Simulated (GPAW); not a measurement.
# Cu K-edge XANES of Cu2GeS3 (Cc), part 3 of 3

What does one-electron theory with a core hole give for the Cu K edge of Cu2GeS3 (Cc)?

GPAW 26.7.0; X-ray absorption from dipole matrix elements to empty bands, plane-wave PAW LDA.

So far. Step 5 (Spectrum with XCH, Cu atom 4): Main maxima below 29 eV (height): 5.0 eV (1.46), 8.8 eV (1.01), 11.8 eV (1.13) and 16.8 eV (1.17).  Step 5 (Spectrum with XCH, Cu atom 4): The total-energy difference is 8991.71 eV. With the free-atom term of -29.79 eV for this edge, the photon energy is 8961.92 eV.

### 6. Spectrum with XCH, Cu atom 3

Another set-up is tried: limit of SCF steps to 8.

Contents of xas.py:

```python
import numpy as np
from ase import Atoms
from ase.parallel import parprint, paropen
from gpaw import GPAW, PW, FermiDirac, Mixer, MixerDif, setup_paths
from gpaw.test import gen
setup_paths.insert(0, '.')
gen('Cu', name='fch1s', xcname='LDA', corehole=(1, 0, 1), write_xml=True)
from gpaw.mpi import world
world.barrier()

atoms = Atoms('Ge2Cu4S6',
    cell=[[6.4177801, 0, 0],
     [-2.10433514, 0, 6.08623479],
     [3.20889005, -5.60146578, 0]],
    scaled_positions=[[0.54871882, 0.37919192, 0.17487025],
     [0.72358907, 0.87919192, 0.82512975],
     [0.86894835, 0.36024284, 0.50389192],
     [0.20058297, 0.36002952, 0.83001268],
     [0.37284027, 0.86024284, 0.49610808],
     [0.03059565, 0.86002952, 0.16998732],
     [0.57796992, 0.4935472, 0.83547069],
     [0.41344061, 0.9935472, 0.16452931],
     [0.08466488, 0.98477142, 0.83113891],
     [0.91580379, 0.48477142, 0.16886109],
     [0.74456001, 0.9872171, 0.50572767],
     [0.25028768, 0.4872171, 0.49427233]],
    pbc=True)
atoms.calc = calc = GPAW(legacy_gpaw=True, mode=PW(430), xc='LDA', setups={2: 'fch1s'},
    kpts={'size': (3, 3, 3), 'gamma': True}, occupations=FermiDirac(0.1),
    charge=-1, mixer=Mixer(0.1, 5, 50), maxiter=8,
    convergence={'density': 0.0001}, txt='scf.txt')
energy = atoms.get_potential_energy() + calc.get_reference_energy()
ef = calc.get_fermi_level()
out = dict(energy=energy, fermi=ef, forces=atoms.get_forces().tolist())
parprint(f'all-electron energy {energy:.4f} eV, Fermi level {ef:.4f} eV')
ev = np.array([[calc.get_eigenvalues(k, s) for k in range(len(calc.get_ibz_k_points()))] for s in range(calc.get_number_of_spins())])
out['homo'], out['lumo'], out['counts'] = ev[ev < ef].max(), ev[ev > ef].min(), sorted(set((ev < ef).sum((0, 2)).tolist()))
out['filled'] = (ev[:, 0] < ef).sum(1).tolist()

from ase.units import Ha
from gpaw.xas import dipole_matrix_elements
nb = int(calc.get_number_of_electrons() / 2) + 133
top, nb = nb, nb + 8 + nb // 12
nscf = calc.fixed_density(kpts={'size': (3, 3, 3), 'gamma': True}, nbands=nb,
    convergence={'bands': top, 'eigenstates': 1e-5}, maxiter=60, txt='nscf.txt')
cell = atoms.cell.array
ops = [cell.T @ U.T @ np.linalg.inv(cell.T) for U in nscf.wfs.kd.symmetry.op_scc]
E = np.arange(-6, 34, 0.1)
fwhm = np.interp(E, [4, 25], [1.55, 3.5])
Y, X, zero, highest = 0, 0, 1e9, 1e9
for spin in range(nscf.get_number_of_spins()):
    wfs = nscf.wfs
    A = dipole_matrix_elements(wfs.setups[2])
    eps = np.zeros((wfs.kd.nibzkpts, nb))
    d = np.zeros((3, A.shape[1], wfs.kd.nibzkpts, nb), complex)
    for kpt in wfs.kpt_u:
        if kpt.s == spin and 2 in kpt.P_ani:
            eps[kpt.k] = kpt.eps_n * Ha
            d[:, :, kpt.k] = (kpt.weight * wfs.nspins / 2) ** 0.5 * np.inner(A, kpt.P_ani[2])
    world.sum(eps)
    world.sum(d)
    T = np.einsum('amkn,bmkn->abkn', d, d.conj()).real
    T = sum(np.einsum('ai,ijkn,bj->abkn', R, T, R) for R in ops) / len(ops)
    empty = eps > ef
    zero, highest = min(zero, eps[empty].min()), min(highest, eps[:, top - 1].min())
    lines = [(eps, T, empty)] if spin == 0 else lines + [(eps, T, empty)]
for eps, T, empty in lines:
    f = np.einsum('aakn->akn', T).reshape(3, -1)
    x = eps.ravel() - zero
    w = np.interp(x, E, fwhm) / 2.35482
    g = np.exp(-0.5 * ((E[:, None] - x) / w) ** 2) / (w * (2 * np.pi) ** 0.5)
    Y = Y + (f * empty.ravel()) @ g.T
    X = X + (f * ~empty.ravel()) @ g.T
out.update(E=E.round(2).tolist(), xas=Y.tolist(), xes=X.tolist(), zero=zero, valid=highest - zero, nk=len(eps), nb=nb)
for i in range(0, len(E), 10):
    parprint(f'{E[i]:7.2f}', *(f'{v:10.3e}' for v in Y[:, i]))
import json
with paropen('out.json', 'w') as f:
    json.dump(out, f)
```

Started as:

```sh
OMP_NUM_THREADS=1 mpirun -n 4 gpaw python xas.py
```

Numbers of over 12 decimals in the logs are rounded to 6 here.

Output:

```text
Input parameters:
  charge: -1
  convergence: {density: 0.0001}
  kpts: {gamma: True,
         size: (3, 3, 3)}
  maxiter: 8
  mixer: {backend: pulay,
          beta: 0.1,
          method: separate,
          nmaxold: 5,
          weight: 50}
  mode: {ecut: 430.0,
         name: pw}
  occupations: {fixmagmom: False,
                name: fermi-dirac,
                width: 0.1}
  setups: {2: fch1s}

Initialize ...

[... PAW data sets ...]

Reference energy: -349788.630534  # eV

Spin-paired calculation

[... convergence settings ...]
Symmetries present (total): 1
[...]
iter:   4   -68.381567   -1.58  -1.33
iter:   5   -68.307524   -2.57  -1.57
iter:   6   -68.283837   -2.47  -1.75
iter:   7   -68.249782   -2.46  -2.25
iter:   8   -68.252747c  -2.89  -2.47

Did not converge!

Here are some tips:

1) Make sure the geometry and spin-state is physically sound.
2) Use less aggressive density mixing.
3) Solve the eigenvalue problem more accurately at each scf-step.
4) Use a smoother distribution function for the occupation numbers.
5) Try adding more empty states.
6) Use enough k-points.
7) Don't let your structure optimization algorithm take too large steps.
8) Solve the Poisson equation more accurately.
9) Better initial guess for the wave functions.

See details here:
```

The job ended after 25 s (4 MPI ranks of Arm Neoverse V2, shared host; peak memory 0.26 GiB).

The step limit was set too low: the run stopped before it met its threshold, however near it may have come, and gives no result to build on.

### 7. The sites side by side

| atom | surroundings | onset shift (eV) | energy of the highest intensity below 24 eV |
| --- | --- | --- | --- |
| 3 | 2 S at 2.27 Å, 1 S at 2.28 Å and 1 S at 2.30 Å (tetrahedral, site symmetry 1) | +0.00 | 5.0 |
| 4 | 3 S at 2.28 Å and 1 S at 2.31 Å (tetrahedral, site symmetry 1) | -0.01 | 5.0 |

On one energy scale, from the first site's zero:

| E (eV) | atom 3 | atom 4 |
| --- | --- | --- |
| -2.0 | 0.00 | 0.00 |
| -1.0 | 0.01 | 0.01 |
| 0.0 | 0.09 | 0.08 |
| 1.0 | 0.24 | 0.25 |
| 2.0 | 0.42 | 0.43 |
| 3.0 | 0.69 | 0.69 |
| 4.0 | 1.21 | 1.22 |
| 5.0 | 1.49 | 1.46 |
| 6.0 | 1.24 | 1.26 |
| 7.0 | 0.94 | 0.98 |
| 8.0 | 0.99 | 0.97 |
| 9.0 | 1.04 | 1.00 |
| 10.0 | 0.93 | 0.96 |
| 11.0 | 1.03 | 1.07 |
| 12.0 | 1.16 | 1.13 |
| 13.0 | 1.09 | 1.05 |
| 14.0 | 1.05 | 1.06 |
| 15.0 | 1.10 | 1.13 |
| 16.0 | 1.17 | 1.16 |
| 17.0 | 1.21 | 1.17 |
| 18.0 | 1.18 | 1.16 |
| 19.0 | 1.14 | 1.16 |
| 20.0 | 1.12 | 1.13 |
| 21.0 | 1.08 | 1.06 |
| 22.0 | 1.03 | 1.01 |
| 23.0 | 0.99 | 0.98 |
| 24.0 | 0.96 | 0.97 |
| 25.0 | 0.95 | 0.96 |
| 26.0 | 0.97 | 0.97 |
| 27.0 | 1.00 | 0.99 |
| 28.0 | 1.06 | 1.05 |
| 29.0 | 1.14 | 1.14 |

### 8. Results

```yaml
absorber_and_edge: Cu K, atom 3 of the ground-state input (counted from 1)
surroundings: 2 S at 2.27 Å, 1 S at 2.28 Å and 1 S at 2.30 Å (tetrahedral, site symmetry 1)
highest_intensity_below_24_ev: 5.0 eV above the zero, height 1.49
photon_energy_of_the_zero_with_the_added_terms: 8961.9 eV (raw 8991.7 eV; LDA puts this hole about 18 eV below PBE, itself good to a few eV)
```

What this shows: The Cu K edge of atom 3, with 2 S at 2.27 Å, 1 S at 2.28 Å and 1 S at 2.30 Å (tetrahedral, site symmetry 1), has its highest intensity of the first 24 eV at 5.0 eV above the zero, near 8967 eV in photon energy (LDA puts this hole about 18 eV below PBE, itself good to a few eV), 1.5 times the mean level of the first 20 eV (Gaussian full width 1.55 eV up to 4 eV, rising linearly to 3.5 eV at 25 eV). The Cu K spectra of the 2 sites differ in shape by up to 2 % r.m.s. after the best shift, and their zeros spread over 0.01 eV. 1 further run of this session is left out of this account as redundant. The script folds with a Gaussian, whereas the core hole's own line is a Lorentzian, so the onset is too steep and the first peak too high. The unit cell's mesh shows no gap over 0.35 eV. That is right for a metallic compound; for a small-gap or correlated insulator it would be the fault of the functional or of the assumed magnetic order, and the hole would be screened too well. The holes are only 6.4 Å apart, so the shape is probably not converged with cell size; no larger cell was run here. The mesh is coarse (0.39 Å⁻¹ between points), so small maxima may be mesh ripples. Lifetime broadening is put in by hand, and intensities beyond about 20 eV depend on it and on the partial waves. The structure is a computed Materials Project entry and may be a hypothetical form.

[Banner, clock and machine lines of the logs are left out without a mark of their own.]

[Logs are printed without paths, hosts, clocks, repeated set-up lines and the standing remarks that a program may print on its own settings, such as how far it seeks lower states.]

[Hosts, paths, dates, database ids (printed as entryN), source tags and the programs' standing remarks are cut or masked in the printed files.]

[Lists of maxima count a maximum above −3 eV only where it reaches 4 % of the highest in the window and stands out from its surroundings by 2 % of it (1.5 % where it reaches 55 %); shoulders and weaker maxima are passed over, and of the rest the first, up to two pre-edge ones and the few strongest are named.]
